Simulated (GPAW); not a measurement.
KBr (Fm-3m), treated twice.

```xyz
2
Lattice="0.0000 3.3000 3.3000 3.3000 0.0000 3.3000 3.3000 3.3000 0.0000" Properties=species:S:1:pos:R:3 pbc="T T T"
K     0.0000    0.0000    0.0000
Br    3.3000    3.3000    3.3000
```

The cell and positions come from the Crystallography Open Database and are kept as given unless a step says otherwise.

The first (GPAW, G0W0 on PBE, PAW, 4×4×4 mesh, 377 bands, screening to 175 eV, Godby-Needs plasmon pole) moved the gap on the mesh from 4.44 eV to 7.02 eV.

**Question.** What gap does the second give (GPAW, G0W0 with rALDA vertex on PBE, PAW, 4×4×4 mesh, 175 bands, screening to 105 eV, Godby-Needs plasmon pole)?

6.95 eV, that is −0.07 eV from the first. 

These stock PAW sets were not made for GW; the filled d or f shell of Br lies in the frozen core, which bears on start and correction.

In the G0W0 with rALDA vertex run levels were corrected at 1 k point alone, so a gap called «on the mesh» is the least over those, and an edge elsewhere would be missed.

Wall times in the study that this comes from, which may hold more runs than are used here (GPAW, PBE, KBr, 2 atoms, k-mesh 4×4×4, cutoff 450 eV), all on 4 MPI ranks of AMD EPYC 9R45 (Zen 5), shared host:

| run | bands | screening cutoff | frequencies | wall time |
| --- | --- | --- | --- | --- |
| states at fixed density | 387 | – | – | 6.6 s |
| GW | 377 | 175 eV | plasmon pole | 8.3 min |
| GW | 175 | 105 eV | plasmon pole | 74 s |

Each time is that of one step. Some steps read the files of earlier runs, which need not all be listed here.

[Paths, hosts, dates, memory and timing lines, banners, echoed tables and standing remarks are left out of the program output.]

[Logs are printed without paths, hosts, clocks, repeated set-up lines and the standing remarks that a program may print on its own settings, such as how far it seeks lower states.]

[Runs of the session that timed out or met a known fault of the program may be left out.]

[Hosts, paths, dates, database ids (printed as entryN), source tags and the programs' standing remarks are cut or masked in the printed files.]
